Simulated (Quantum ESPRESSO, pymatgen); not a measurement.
# TiO2 (Rutile): relaxed cells against the measured structure, part 2 of 2

The experiment: a structure determination of TiO2 (Rutile) (American Mineralogist 80 448 1995; from the Crystallography Open Database) gives coordinates of symmetry P4_2/mnm and, in the standard setting, a = 4.5922 Å, c = 2.9574 Å, at 300 K. Of 7 other database entries left by a screen for date, conditions and known doubts (one for each paper, copies merged, outliers from papers on other subjects dropped), 7 agree within 0.3 % on the edges; their volumes differ by -0.1 to +0.1 %. The database also has entries of this formula in I4_1/amd, Pbca and Pbcn, which weren't examined. The calculations give a static lattice, without the thermal and zero-point expansion that the measured cell holds, so a cell somewhat smaller than measured can be the better one. How near does each level of theory come, and at what cost?

Plane-wave DFT relaxations.

So far, conv a (Å): step 2 (PBE, the base run (Quantum ESPRESSO, GBRV 1.5 ultrasoft)) 4.65; step 3 (PBEsol) 4.59; step 4 (vdW-DF-cx) 4.60; step 5 (rVV10) 4.65.

## (6) rev-vdW-DF2

Level of this step: DFT, rev-vdW-DF2, plane waves, GBRV 1.5 ultrasoft potentials, scalar-relativistic, no spin, cell and ions relaxed at zero pressure, no thermal or zero-point expansion (Quantum ESPRESSO).

rev-vdW-DF2 pairs the second vdW-DF kernel with a softer exchange; it runs on the PBE potentials.

pw.in

```
&control
  calculation = 'vc-relax'
  pseudo_dir = './'
  outdir = './tmp'
  disk_io = 'none'
  tstress = .true.
  tprnfor = .true.
  forc_conv_thr = 3.89e-04
  etot_conv_thr = 1.0e-4
  nstep = 60
/
&system
  ibrav = 0
  nat = 6
  ntyp = 2
  ecutwfc = 40
  ecutrho = 240
  occupations = 'smearing'
  smearing = 'fd'
  degauss = 0.00367
  input_dft = 'vdw-df2-b86r'
/
&electrons
  conv_thr = 3.0e-08
  mixing_beta = 0.4
  electron_maxstep = 120
/
&ions
/
&cell
  press_conv_thr = 0.15
/
ATOMIC_SPECIES
  Ti 47.867 ti_pbe_v1.4.uspp.F.UPF
  O 15.999 o_pbe_v1.2.uspp.F.UPF
CELL_PARAMETERS angstrom
  4.59220000 0.00000000 0.00000000
  0.00000000 4.59220000 0.00000000
  0.00000000 0.00000000 2.95740000
ATOMIC_POSITIONS crystal
  Ti 0.00000000 0.00000000 0.00000000
  Ti 0.50000000 0.50000000 0.50000000
  O 0.30496000 0.30496000 0.00000000
  O 0.19504000 0.80496000 0.50000000
  O 0.69504000 0.69504000 0.00000000
  O 0.80496000 0.19504000 0.50000000
K_POINTS automatic
  6 6 9 0 0 0
```

On the command line:

```console
OMP_NUM_THREADS=1 mpirun -n 8 pw.x -nk 8 -in pw.in > pw.x.log
```

Output:

```text
[banner, memory and clock lines left out]
Program PWSCF v.7.5 starts

          URL

     IMPORTANT: XC functional enforced from input :
     Exchange-correlation= VDW-DF2-B86R
                           (   1   4  26   0   2   0   0)
     Any further DFT definition will be discarded
     Please, verify this is what you really want

     Message from routine setup:
     using ibrav=0 with symmetry is DISCOURAGED, use correct ibrav instead

[...]
Message from routine punch:
     Nothing written, as per user request (disk_io='none')

     [... timings left out ...]
Note: The following floating-point exceptions are signalling: IEEE_UNDERFLOW_FLAG
Note: The following floating-point exceptions are signalling: IEEE_UNDERFLOW_FLAG
Note: The following floating-point exceptions are signalling: IEEE_UNDERFLOW_FLAG
[...]
Note: The following floating-point exceptions are signalling: IEEE_UNDERFLOW_FLAG
Note: The following floating-point exceptions are signalling: IEEE_UNDERFLOW_FLAG
[key lines of the parts left out:]
!    total energy              =    -368.66686157 Ry
the Fermi energy is     9.7449 ev
convergence has been achieved in  13 iterations
```

Wall time 66 s (8 MPI ranks of Arm Neoverse V1, shared host); peak memory 0.92 GiB; 8.8 min of CPU time.

Conventional cell: a = 4.6176 Å (+0.55 %), c = 2.9596 Å (+0.07 %); volume 10.518 Å³ an atom.

rev-vdW-DF2: volume error +1.2 %, against +2.6 % for PBE; the edges move by 0.60 % at most.

## (7) PBE (QE, PseudoDojo)

Quantum ESPRESSO runs PBE again with another set of potentials, PseudoDojo 0.4.1 norm-conserving, and a cutoff of 1143 eV that wasn't tested.

pw.in: that of step 6 with these lines changed.

```diff
@@ -15,4 +15,4 @@
   ntyp = 2
-  ecutwfc = 40
-  ecutrho = 240
+  ecutwfc = 84
+  ecutrho = 336
   occupations = 'smearing'
@@ -20,3 +20,2 @@
   degauss = 0.00367
-  input_dft = 'vdw-df2-b86r'
 /
@@ -33,4 +32,4 @@
 ATOMIC_SPECIES
-  Ti 47.867 ti_pbe_v1.4.uspp.F.UPF
-  O 15.999 o_pbe_v1.2.uspp.F.UPF
+  Ti 47.867 Ti.upf
+  O 15.999 O.upf
 CELL_PARAMETERS angstrom
```

Output:

```text
[banner, memory and clock lines left out]
Program PWSCF v.7.5 starts

          URL

     Message from routine setup:
     using ibrav=0 with symmetry is DISCOURAGED, use correct ibrav instead

     G-vector sticks info

     bravais-lattice index     =            0
     lattice parameter (alat)  =       8.6780  a.u.
     unit-cell volume          =     420.8703 (a.u.)^3
     number of atoms/cell      =            6
[...]
Total force =     0.000112     Total SCF correction =     0.000005

     Computing stress (Cartesian axis) and pressure

          total   stress  (Ry/bohr**3)                   (kbar)     P=        0.21
[...]
0.00000000   0.00000146   0.00000000            0.00        0.21        0.00
   0.00000000   0.00000000   0.00000129            0.00        0.00        0.19

     Message from routine punch:
     Nothing written, as per user request (disk_io='none')

     [... timings left out ...]
[key lines of the parts left out:]
!    total energy              =    -370.42274564 Ry
the Fermi energy is     9.7248 ev
convergence has been achieved in  17 iterations
```

It took 3.1 min on 8 MPI ranks; peak memory 0.77 GiB; 25 min of CPU time.

Conventional cell: a = 4.6376 Å (+0.99 %), c = 2.9629 Å (+0.19 %); volume 10.620 Å³ an atom.

PBE (QE, PseudoDojo): volume error +2.2 %, against +2.6 % for PBE; the edges move by 0.17 % at most.

## (8) PBE-D3(BJ)

A dispersion term is added to PBE, to see how much it pulls the cell in.

pw.in: that of step 7 with these lines changed.

```diff
@@ -15,4 +15,4 @@
   ntyp = 2
-  ecutwfc = 84
-  ecutrho = 336
+  ecutwfc = 40
+  ecutrho = 240
   occupations = 'smearing'
@@ -20,2 +20,5 @@
   degauss = 0.00367
+  vdw_corr = 'dft-d3'
+  dftd3_version = 4
+  dftd3_threebody = .false.
 /
@@ -32,4 +35,4 @@
 ATOMIC_SPECIES
-  Ti 47.867 Ti.upf
-  O 15.999 O.upf
+  Ti 47.867 ti_pbe_v1.4.uspp.F.UPF
+  O 15.999 o_pbe_v1.2.uspp.F.UPF
 CELL_PARAMETERS angstrom
```

Output:

```text
[banner, memory and clock lines left out]
Program PWSCF v.7.5 starts

          URL

     Message from routine setup:
     using ibrav=0 with symmetry is DISCOURAGED, use correct ibrav instead

     G-vector sticks info

     bravais-lattice index     =            0
     lattice parameter (alat)  =       8.6780  a.u.
     unit-cell volume          =     420.8703 (a.u.)^3
     number of atoms/cell      =            6
[...]
Computing stress (Cartesian axis) and pressure

     negative rho (up, down):  2.763E-03 0.000E+00
          total   stress  (Ry/bohr**3)                   (kbar)     P=        0.18
[...]
0.00000000   0.00000136   0.00000000            0.00        0.20        0.00
   0.00000000   0.00000000   0.00000096            0.00        0.00        0.14

     Message from routine punch:
     Nothing written, as per user request (disk_io='none')

     [... timings left out ...]
[key lines of the parts left out:]
!    total energy              =    -368.55836126 Ry
the Fermi energy is     9.9377 ev
convergence has been achieved in  13 iterations
```

The job ended after 42 s (8 MPI ranks; peak memory 0.66 GiB).

Conventional cell: a = 4.6107 Å (+0.40 %), c = 2.9556 Å (-0.06 %); volume 10.472 Å³ an atom.

PBE-D3(BJ): volume error +0.7 %, against +2.6 % for PBE; the edges move by 0.75 % at most.

## (9) Side by side

| run | Δa (%) | Δc (%) | c/a | ΔV (%) | largest atom shift from the start (Å) | wall time |
| --- | --- | --- | --- | --- | --- | --- |
| PBE | +1.16 | +0.26 | 0.6383 | +2.6 | 0.001 | 52 s |
| PBEsol | +0.04 | -0.57 | 0.6400 | -0.5 | 0.003 | 39 s |
| vdW-DF-cx | +0.20 | -0.23 | 0.6412 | +0.2 | 0.005 | 60 s |
| rVV10 | +1.22 | +0.86 | 0.6418 | +3.3 | 0.004 | 65 s |
| rev-vdW-DF2 | +0.55 | +0.07 | 0.6409 | +1.2 | 0.004 | 66 s |
| PBE (QE, PseudoDojo) | +0.99 | +0.19 | 0.6389 | +2.2 | 0.001 | 3.1 min |
| PBE-D3(BJ) | +0.40 | -0.06 | 0.6410 | +0.7 | 0.004 | 42 s |

The measured c/a is 0.6440. Shifts are changes of fractional coordinates times the final cell. Quantum ESPRESSO times are on 8 MPI ranks of Arm Neoverse V1, shared host.

## (10) Summary of results

```json
{"measured volume": "10.394 Å³ an atom", "range over the levels shown, base settings": "-0.5 to +3.3 %", "a, vdW-DF-cx": "4.6015 Å (measured 4.5922 Å)", "c, vdW-DF-cx": "2.9506 Å (measured 2.9574 Å)"}
```

**Reading.** Among the levels shown here at base settings, second runs of a level in another program or with other potentials apart, nearest the measured volume is vdW-DF-cx (+0.2 %) and furthest rVV10 (+3.3 %). Thermal and zero-point motion add to the measured volume, from a few tenths of a percent in stiff or open networks to a few percent in soft salts, soft metals and crystals of the lightest elements, and a static lattice lacks it, so the fair target lies somewhat below the measured value, by an amount that wasn't calculated. The order among levels that lie close together is therefore not settled, and convergence was looked at for the base level at most. Dispersion changes the volume by -1.9 points in PBE-D3(BJ). PBE (QE, PseudoDojo) lands -0.4 points from the PBE run with GBRV potentials; its own cutoff and mesh weren't tested. The runs carry no spin, though the d shell may be open here. Among the Quantum ESPRESSO levels shown, wall times run from 39 s (PBEsol) to 66 s (rev-vdW-DF2); they depend on the number of relaxation steps and on a shared host as well as on the functional. The series held 9 more runs that this account leaves out, of which 2 used unsound settings on purpose. A further level at base settings is among them, so «nearest», «furthest» and the ranges hold for the levels shown alone.

[Logs are printed without paths, hosts, clocks, repeated set-up lines and the standing remarks that a program may print on its own settings, such as how far it seeks lower states.]

[Hosts, paths, dates, database ids (printed as entryN), source tags and the programs' standing remarks are cut or masked in the printed files.]

[Quantum ESPRESSO's closing line is left out.]
